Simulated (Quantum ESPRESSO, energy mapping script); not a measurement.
# NbSeS monolayer: J from the energies of magnetic orders

Aim: the exchange couplings of NbSeS monolayer from the energies of a few collinear orders, and the ordering temperature that they give.

Program: Quantum ESPRESSO 7.5. Level of theory: LDA with U = 0.75 eV on Nb d, ortho-atomic projectors; plane waves, U on orthogonalised atomic orbitals unless named otherwise, collinear spin, no spin–orbit coupling. Results are calculated unless marked as measured.

**1. The starting structure**

The cell holds 3 atoms: 1 Nb, 1 Se and 1 S. Its edges and angles: a = 3.436 Å, b = 3.436 Å, c = 18.229 Å, α = 90.0°, β = 90.0°, γ = 120.0°. It derives from NbSeS. one layer cut from the bulk crystal, unrelaxed, 15 A of vacuum. Vacuum lies along c.

Coordinates:

```cif
data_structure
_symmetry_space_group_name_H-M 'P 1'
_symmetry_Int_Tables_number 1
_cell_length_a 3.4362
_cell_length_b 3.4362
_cell_length_c 18.2288
_cell_angle_alpha 90.000
_cell_angle_beta 90.000
_cell_angle_gamma 120.000
_cell_volume 186.40
loop_
_atom_site_label
_atom_site_type_symbol
_atom_site_fract_x
_atom_site_fract_y
_atom_site_fract_z
_atom_site_occupancy
Nb1 Nb 0.00000 0.00000 0.50579 1
Se2 Se 0.33333 0.66667 0.41144 1
S3 S 0.33333 0.66667 0.58856 1
```

The cell comes from a database of computed structures, and need not be the one that the compound takes in experiment.

The U corrects the self-interaction that lets semilocal functionals spread d and f electrons too far. Its value here is typed, not computed. These runs use Quantum ESPRESSO.

**2. A first run with parallel moments**

One run in the crystal's own cell, under PBE with U = 1.12 eV on Nb d, ortho-atomic projectors, Quantum ESPRESSO with GBRV potentials, shows which elements keep a moment. Transition or f elements with 0.3 μB or more enter the spin model; moments induced on other atoms do not.

pw.in reads:

```
&control
  calculation = 'scf'
  prefix = 'pw'
  outdir = './tmp/'
  pseudo_dir = './pseudo/'
  verbosity = 'low'
/
&system
  ibrav = 0
  nat = 3
  ntyp = 3
  ecutwfc = 45
  ecutrho = 360
  nbnd = 21
  occupations = 'smearing'
  smearing = 'fd'
  degauss = 0.00367493
  nspin = 2
  starting_magnetization(1) = 0.0769
/
&electrons
  conv_thr = 7.5e-09
  electron_maxstep = 120
  mixing_beta = 0.3
  mixing_mode = 'plain'
/
ATOMIC_SPECIES
  Nb 92.9064 Nb.upf
  Se 78.9710 Se.upf
  S 32.0600 S.upf
CELL_PARAMETERS angstrom
  3.43615685 0.00000029 0.00000000
  -1.71807868 2.97579898 0.00000000
  0.00000000 0.00000000 18.22878500
ATOMIC_POSITIONS crystal
  Nb 0.00000000 0.00000000 0.50579100
  Se 0.33333333 0.66666667 0.41143700
  S 0.33333333 0.66666667 0.58856300
K_POINTS automatic
  8 8 1 0 0 0
HUBBARD {ortho-atomic}
U Nb-4d 1.12
```

Started as:

```sh
OMP_NUM_THREADS=1 mpirun -n 8 pw.x -nk 8 -in pw.in > pw.out
```

The log of the run:

```text
Program PWSCF v.7.5 starts
[...]
unit-cell volume          =    1257.8560 (a.u.)^3
     number of atoms/cell      =            3
[...]
number of electrons       =        25.00
     number of Kohn-Sham states=           21
     kinetic-energy cutoff     =      45.0000  Ry
     charge density cutoff     =     360.0000  Ry
     scf convergence threshold =      7.5E-09
[...]
Exchange-correlation=  SLA  PW   PBX  PBC
[...]
Hubbard projectors: ortho-atomic
     Hubbard parameters of DFT+U (Dudarev formulation) in eV:
[...]
atomic species   magnetization
[...]
6 Sym. Ops. (no inversion) found
[...]
number of k points=    10  Fermi-Dirac smearing, width (Ry)=  0.0037
[...]
Number of occupied Hubbard levels =    4.0000
     Atomic wfc used for Hubbard projectors are orthogonalized
[...]
iteration #  1     ecut=    45.00 Ry     beta= 0.30
[...]
Number of occupied Hubbard levels =    3.1942
[...]
total energy              =    -185.64915799 Ry
     estimated scf accuracy    <       0.48900297 Ry
     total magnetization       =     0.85 Bohr mag/cell
     absolute magnetization    =     1.06 Bohr mag/cell
     iteration #  2     ecut=    45.00 Ry     beta= 0.30
[...]
total energy              =    -185.72133156 Ry
     estimated scf accuracy    <       0.19205562 Ry
     total magnetization       =     0.75 Bohr mag/cell
     absolute magnetization    =     0.86 Bohr mag/cell
     iteration #  3     ecut=    45.00 Ry     beta= 0.30
[...]
total energy              =    -185.74245446 Ry
     estimated scf accuracy    <       0.02694363 Ry
     total magnetization       =     0.76 Bohr mag/cell
     absolute magnetization    =     0.86 Bohr mag/cell
[...]
total energy              =    -185.74950469 Ry
[...]
iteration # 14     ecut=    45.00 Ry     beta= 0.30
[...]
total energy              =    -185.74950477 Ry
     estimated scf accuracy    <          9.5E-09 Ry
     total magnetization       =     0.81 Bohr mag/cell
     absolute magnetization    =     0.91 Bohr mag/cell
     iteration # 15     ecut=    45.00 Ry     beta= 0.30
[...]
Magnetic moment per site  (integrated on atomic sphere of radius R)
     atom   1 (R=0.299)  charge=  9.7898  magn=  0.4662
     atom   2 (R=0.315)  charge=  4.0960  magn= -0.0211
     atom   3 (R=0.299)  charge=  4.3656  magn=  0.0146
     End of self-consistent calculation
     =================== HUBBARD OCCUPATIONS ===================
     ------------------------ ATOM    1 ------------------------
     Tr[ns(  1)] (up, down, total) =   2.40278  1.61406  4.01684
     Atomic magnetic moment for atom   1 =   0.78871
     SPIN  1
     eigenvalues:
       0.441  0.441  0.502  0.502  0.517
     eigenvectors (columns):
      -0.000  0.000 -0.000 -0.000 -1.000
      -0.591  0.787  0.159  0.079  0.000
[...]
occupation matrix ns (before diag.):
[...]
SPIN  2
     eigenvalues:
[...]
eigenvectors (columns):
[...]
occupation matrix ns (before diag.):
[...]
Number of occupied Hubbard levels =    4.0168
 ------ SPIN UP ------------
          k = 0.0000 0.0000 0.0000 (  6343 PWs)   bands (ev):
   -56.1532 -32.2320 -32.1459 -32.1459 -14.3153 -13.1606  -5.8371  -3.3105
    -3.3105  -2.1738  -1.8550  -1.8550  -0.2623   2.0044   2.0044   2.1638
[...]
k =-0.0000 0.1443 0.0000 (  6372 PWs)   bands (ev):
   -56.1497 -32.2236 -32.1870 -32.1552 -14.1395 -13.0946  -5.6119  -3.7751
[...]
k =-0.0000 0.2887 0.0000 (  6396 PWs)   bands (ev):
[...]
k =-0.0000 0.4330 0.0000 (  6430 PWs)   bands (ev):
[...]
k = 0.0000-0.5774 0.0000 (  6398 PWs)   bands (ev):
[...]
k = 0.1250 0.2165 0.0000 (  6395 PWs)   bands (ev):
[...]
k = 0.1250 0.3608 0.0000 (  6422 PWs)   bands (ev):
[...]
------ SPIN DOWN ----------
[...]
k =-0.0000 0.1443 0.0000 (  6372 PWs)   bands (ev):
[...]
k =-0.0000 0.2887 0.0000 (  6396 PWs)   bands (ev):
[...]
k =-0.0000 0.4330 0.0000 (  6430 PWs)   bands (ev):
[...]
k = 0.0000-0.5774 0.0000 (  6398 PWs)   bands (ev):
[...]
k = 0.2500 0.4330 0.0000 (  6435 PWs)   bands (ev):
[...]
3.8433   6.4382   7.1301   7.3632   7.7342
          k = 0.2500 0.5774 0.0000 (  6429 PWs)   bands (ev):
   -55.7496 -31.9121 -31.8284 -31.7737 -12.7481 -12.5616  -5.1677  -4.9410
    -4.0150  -3.6039  -3.2461  -2.2602   0.0230   1.8337   2.9119   3.1776
     3.8845   5.9876   7.0853   8.1519   8.5569
     the Fermi energy is    -0.5636 ev
!    total energy              =    -185.74950478 Ry
     estimated scf accuracy    <          4.0E-09 Ry
     smearing contrib. (-TS)   =      -0.00080688 Ry
     internal energy E=F+TS    =    -185.74869790 Ry
     The total energy is F=E-TS. E is the sum of the following terms:
     one-electron contribution =    -750.71422225 Ry
     hartree contribution      =     376.21207982 Ry
     xc contribution           =     -56.55302335 Ry
     ewald contribution        =     245.21173627 Ry
     Hubbard energy            =       0.09473161 Ry
     total magnetization       =     0.81 Bohr mag/cell
     absolute magnetization    =     0.91 Bohr mag/cell
     convergence has been achieved in  15 iterations
=------------------------------------------------------------------------------=
   JOB DONE.
=------------------------------------------------------------------------------=
```

It took 22 s on 8 MPI ranks of Arm Neoverse V2, shared host; peak memory 1.6 GiB.

Spin moment in the sphere by atom:

```
atom  spin moment in the sphere (μB)
 Nb1                           0.466
 Se2                          -0.021
  S3                           0.015
```

The run ends ferromagnetic; Nb carries the moments.

**3. Run 1 (parallel; cell A, 6 atoms)**

Each cell gets its own parallel run on the same mesh, so that most of the mesh error cancels in the differences.

The potential files are GBRV's for LDA; pw.x takes the functional from them.

pw.in reads:

```
&control
  calculation = 'scf'
  prefix = 'pw'
  outdir = './tmp/'
  pseudo_dir = './pseudo/'
  verbosity = 'low'
/
&system
  ibrav = 0
  nat = 6
  ntyp = 3
  ecutwfc = 45
  ecutrho = 360
  nbnd = 38
  occupations = 'smearing'
  smearing = 'fd'
  degauss = 0.00367493
  nspin = 2
  starting_magnetization(1) = 0.0769
/
&electrons
  conv_thr = 1.5e-08
  electron_maxstep = 120
  mixing_beta = 0.3
  mixing_mode = 'plain'
/
ATOMIC_SPECIES
  Nb 92.9064 Nb.upf
  Se 78.9710 Se.upf
  S 32.0600 S.upf
CELL_PARAMETERS angstrom
  3.43615685 0.00000029 0.00000000
  -3.43615735 5.95159796 0.00000000
  0.00000000 0.00000000 18.22878500
ATOMIC_POSITIONS crystal
  Nb 0.00000000 0.00000000 0.50579100
  Nb 0.00000000 0.50000000 0.50579100
  Se 0.33333333 0.33333333 0.41143700
  Se 0.33333333 0.83333333 0.41143700
  S 0.33333333 0.33333333 0.58856300
  S 0.33333333 0.83333333 0.58856300
K_POINTS automatic
  12 6 1 0 0 0
HUBBARD {ortho-atomic}
U Nb-4d 0.75
```

The log of the run:

```text
[banner, memory and clock lines left out]
Program PWSCF v.7.5 starts
[...]
unit-cell volume          =    2515.7119 (a.u.)^3
     number of atoms/cell      =            6
[...]
number of electrons       =        50.00
     number of Kohn-Sham states=           38
     kinetic-energy cutoff     =      45.0000  Ry
     charge density cutoff     =     360.0000  Ry
     scf convergence threshold =      1.5E-08
[...]
Exchange-correlation=  SLA  PZ   NOGX NOGC
[...]
Hubbard projectors: ortho-atomic
     Hubbard parameters of DFT+U (Dudarev formulation) in eV:
[...]
atomic species   magnetization
[...]
2 Sym. Ops. (no inversion) found
[...]
number of k points=    25  Fermi-Dirac smearing, width (Ry)=  0.0037
[...]
Number of occupied Hubbard levels =    8.0000
     Atomic wfc used for Hubbard projectors are orthogonalized
[...]
iteration #  1     ecut=    45.00 Ry     beta= 0.30
[...]
Number of occupied Hubbard levels =    6.4704
[...]
total energy              =    -370.81813334 Ry
     estimated scf accuracy    <       0.92592877 Ry
     total magnetization       =     1.48 Bohr mag/cell
     absolute magnetization    =     1.75 Bohr mag/cell
     iteration #  2     ecut=    45.00 Ry     beta= 0.30
[...]
total energy              =    -370.96026630 Ry
     estimated scf accuracy    <       0.43233122 Ry
     total magnetization       =     1.17 Bohr mag/cell
     absolute magnetization    =     1.30 Bohr mag/cell
     iteration #  3     ecut=    45.00 Ry     beta= 0.30
[...]
total energy              =    -371.00103985 Ry
     estimated scf accuracy    <       0.05241605 Ry
     total magnetization       =     1.15 Bohr mag/cell
     absolute magnetization    =     1.27 Bohr mag/cell
     iteration #  4     ecut=    45.00 Ry     beta= 0.30
[...]
total energy              =    -371.01434623 Ry
     estimated scf accuracy    <       0.01744025 Ry
     total magnetization       =     1.08 Bohr mag/cell
     absolute magnetization    =     1.17 Bohr mag/cell
     iteration #  5     ecut=    45.00 Ry     beta= 0.30
[...]
total energy              =    -371.01495595 Ry
     estimated scf accuracy    <       0.00684044 Ry
     total magnetization       =     1.07 Bohr mag/cell
     absolute magnetization    =     1.16 Bohr mag/cell
     iteration #  6     ecut=    45.00 Ry     beta= 0.30
[...]
total energy              =    -371.01624390 Ry
     estimated scf accuracy    <       0.00416525 Ry
     total magnetization       =     1.01 Bohr mag/cell
     absolute magnetization    =     1.08 Bohr mag/cell
     iteration #  7     ecut=    45.00 Ry     beta= 0.30
[...]
total energy              =    -371.01693441 Ry
     estimated scf accuracy    <       0.00037847 Ry
     total magnetization       =     0.92 Bohr mag/cell
     absolute magnetization    =     0.97 Bohr mag/cell
     iteration #  8     ecut=    45.00 Ry     beta= 0.30
[...]
total energy              =    -371.01726419 Ry
     estimated scf accuracy    <       0.00084695 Ry
     total magnetization       =     0.85 Bohr mag/cell
     absolute magnetization    =     0.89 Bohr mag/cell
     iteration #  9     ecut=    45.00 Ry     beta= 0.30
[...]
total energy              =    -371.01741582 Ry
     estimated scf accuracy    <       0.00022557 Ry
     total magnetization       =     0.78 Bohr mag/cell
     absolute magnetization    =     0.81 Bohr mag/cell
     iteration # 10     ecut=    45.00 Ry     beta= 0.30
[...]
total energy              =    -371.01747188 Ry
     estimated scf accuracy    <       0.00012429 Ry
     total magnetization       =     0.71 Bohr mag/cell
     absolute magnetization    =     0.74 Bohr mag/cell
[...]
total energy              =    -371.01770209 Ry
[...]
iteration # 15     ecut=    45.00 Ry     beta= 0.30
[...]
total energy              =    -371.01784018 Ry
     estimated scf accuracy    <       0.00000068 Ry
     total magnetization       =     0.11 Bohr mag/cell
     absolute magnetization    =     0.11 Bohr mag/cell
     iteration # 16     ecut=    45.00 Ry     beta= 0.30
[...]
total energy              =    -371.01782886 Ry
     estimated scf accuracy    <       0.00000025 Ry
     total magnetization       =     0.08 Bohr mag/cell
     absolute magnetization    =     0.09 Bohr mag/cell
     iteration # 17     ecut=    45.00 Ry     beta= 0.30
[...]
total energy              =    -371.01784600 Ry
     estimated scf accuracy    <       0.00000015 Ry
[...]
Atomic magnetic moment for atom   2 =   0.00395
     SPIN  1
     eigenvalues:
[...]
eigenvectors (columns):
[...]
occupation matrix ns (before diag.):
[...]
SPIN  2
     eigenvalues:
[...]
eigenvectors (columns):
[...]
occupation matrix ns (before diag.):
       0.378  0.000  0.000 -0.000  0.000
       0.000  0.431  0.000  0.000 -0.006
       0.000  0.000  0.431 -0.006 -0.000
      -0.000  0.000 -0.006  0.393 -0.000
       0.000 -0.006 -0.000 -0.000  0.393
     Number of occupied Hubbard levels =    8.1101
 ------ SPIN UP ------------
          k = 0.0000 0.0000 0.0000 ( 12741 PWs)   bands (ev):
   -56.0150 -55.9907 -32.2978 -32.1430 -32.0838 -32.0835 -32.0204 -32.0204
   -14.5331 -13.3700 -13.1458 -12.8618  -6.0430  -5.9014  -5.0771  -4.4633
    -3.7101  -3.3453  -3.3453  -2.4005  -2.3811  -1.9749  -1.9749  -1.9007
    -1.1701  -0.1819   1.5747   1.8414   1.8414   1.9273   2.0751   2.0751
     2.7873   3.4259   3.6032   4.4540   4.6413   4.7693
          k =-0.0000 0.0962 0.0000 ( 12772 PWs)   bands (ev):
   -56.0135 -55.9925 -32.2797 -32.1390 -32.0875 -32.0796 -32.0394 -32.0246
   -14.4540 -13.3398 -13.2585 -12.9005  -5.8990  -5.8015  -4.9242  -4.4681
    -3.6481  -3.5849  -3.2949  -2.6537  -2.3530  -2.0871  -1.9589  -1.8814
    -1.2663  -0.2690   1.5378   1.6811   1.8288   1.8847   1.9718   2.0231
     2.7212   3.3664   3.9971   4.6404   4.7676   5.1510
          k =-0.0000 0.1925 0.0000 ( 12792 PWs)   bands (ev):
   -56.0092 -55.9971 -32.2298 -32.1282 -32.0983 -32.0910 -32.0680 -32.0363
   -14.2304 -13.5467 -13.2550 -13.0023  -5.5438  -5.5388  -4.5912  -4.4470
[...]
2.4578   3.1758   4.6076   5.1100   5.2795   5.6319
          k = 0.0000-0.2887 0.0000 ( 12792 PWs)   bands (ev):
[...]
2.8432   2.8432   5.1543   5.1543   5.6317   5.6317
          k = 0.0833 0.0481 0.0000 ( 12765 PWs)   bands (ev):
[...]
2.8295   3.2636   3.9971   4.6404   4.7676   5.0245
          k = 0.0833 0.1443 0.0000 ( 12773 PWs)   bands (ev):
[...]
2.5429   3.3143   4.4683   4.9975   5.0847   5.6674
          k = 0.0833 0.2406 0.0000 ( 12809 PWs)   bands (ev):
[...]
2.7880   3.1561   4.9917   5.4340   5.5557   5.7951
          k = 0.1667 0.0962 0.0000 ( 12815 PWs)   bands (ev):
[...]
2.6089   3.3577   4.6076   5.1100   5.2795   5.5952
          k = 0.1667 0.1925 0.0000 ( 12806 PWs)   bands (ev):
[...]
[... cut ...]
[...]
3.2008   3.6248   5.5323   5.7649   5.9381   6.1749
          k = 0.4167 0.2406 0.0000 ( 12857 PWs)   bands (ev):
[...]
3.2636   3.3664   5.0245   5.1510   6.3010   6.6812
          k = 0.4167 0.4330 0.0000 ( 12845 PWs)   bands (ev):
[...]
k = 0.4167-0.0481 0.0000 ( 12845 PWs)   bands (ev):
[...]
k =-0.5000-0.2887 0.0000 ( 12796 PWs)   bands (ev):
[...]
k =-0.5000-0.1925 0.0000 ( 12850 PWs)   bands (ev):
[...]
k =-0.5000-0.0962 0.0000 ( 12858 PWs)   bands (ev):
[...]
k =-0.5000-0.5774 0.0000 ( 12870 PWs)   bands (ev):
[...]
------ SPIN DOWN ----------
          k = 0.0000 0.0000 0.0000 ( 12741 PWs)   bands (ev):
[...]
k =-0.0000 0.0962 0.0000 ( 12772 PWs)   bands (ev):
[...]
k =-0.0000 0.1925 0.0000 ( 12792 PWs)   bands (ev):
[...]
k = 0.0000-0.2887 0.0000 ( 12792 PWs)   bands (ev):
[...]
k = 0.0833 0.0481 0.0000 ( 12765 PWs)   bands (ev):
[...]
k = 0.2500-0.0481 0.0000 ( 12817 PWs)   bands (ev):
[...]
k = 0.3333 0.1925 0.0000 ( 12835 PWs)   bands (ev):
[...]
k = 0.3333 0.2887 0.0000 ( 12852 PWs)   bands (ev):
[...]
k = 0.3333-0.0962 0.0000 ( 12848 PWs)   bands (ev):
[...]
k = 0.3333 0.0000 0.0000 ( 12840 PWs)   bands (ev):
[...]
k = 0.4167 0.2406 0.0000 ( 12857 PWs)   bands (ev):
[...]
k = 0.4167 0.4330 0.0000 ( 12845 PWs)   bands (ev):
[...]
k = 0.4167-0.0481 0.0000 ( 12845 PWs)   bands (ev):
[...]
3.4061   3.5067   5.6331   6.0496   6.5439   6.6665
          k =-0.5000-0.2887 0.0000 ( 12796 PWs)   bands (ev):
[...]
3.4270   3.4270   4.7702   4.7702   6.4956   6.4957
          k =-0.5000-0.1925 0.0000 ( 12850 PWs)   bands (ev):
[...]
3.2646   3.2646   5.0254   5.0254   6.6822   6.6822
          k =-0.5000-0.0962 0.0000 ( 12858 PWs)   bands (ev):
[...]
-0.9984  -0.9984   1.4609   1.4609   1.9877   1.9878   2.6100   2.6100
     3.3588   3.3588   5.5961   5.5961   6.8991   6.8991
          k =-0.5000-0.5774 0.0000 ( 12870 PWs)   bands (ev):
   -55.9893 -55.9893 -32.2449 -32.2449 -32.1334 -32.1333 -32.0818 -32.0818
   -13.1616 -13.1616 -12.8515 -12.8515  -5.4340  -5.4340  -5.1359  -5.1359
    -4.3147  -4.3147  -3.7005  -3.7004  -3.4350  -3.4350  -2.2714  -2.2714
    -0.9902  -0.9902   1.4061   1.4061   2.0047   2.0047   2.4581   2.4581
     3.4849   3.4849   6.0400   6.0400   6.7697   6.7697
     the Fermi energy is    -1.0279 ev
!    total energy              =    -371.01784705 Ry
     estimated scf accuracy    <          8.6E-09 Ry
     smearing contrib. (-TS)   =      -0.00373854 Ry
     internal energy E=F+TS    =    -371.01410851 Ry
     The total energy is F=E-TS. E is the sum of the following terms:
     one-electron contribution =   -1502.24236695 Ry
     hartree contribution      =     752.56291320 Ry
     xc contribution           =    -111.89073600 Ry
     ewald contribution        =     490.42347254 Ry
     Hubbard energy            =       0.13260870 Ry
     total magnetization       =     0.01 Bohr mag/cell
     absolute magnetization    =     0.01 Bohr mag/cell
     convergence has been achieved in  19 iterations
```

Elapsed: 2.5 min, on 8 MPI ranks; peak memory 3.2 GiB; 20 min of CPU time.

No atom keeps a moment above 0.05 μB.

The run ends non-magnetic, not as typed: a moment turned or collapsed in the SCF or in the program's search for a lower state.

[end of part 1 of 2]

[Logs and program files are shortened in this print: banners, set-up blocks, solver, clock and traceback lines can be left out without a mark of their own.]

[Logs are printed without paths, hosts, clocks, repeated set-up lines and the standing remarks that a program may print on its own settings, such as how far it seeks lower states.]

[Hosts, paths, dates, database ids (printed as entryN), source tags and the programs' standing remarks are cut or masked in the printed files.]

[Where a cell is said to come from a database of computed structures, the database is the Materials Project.]
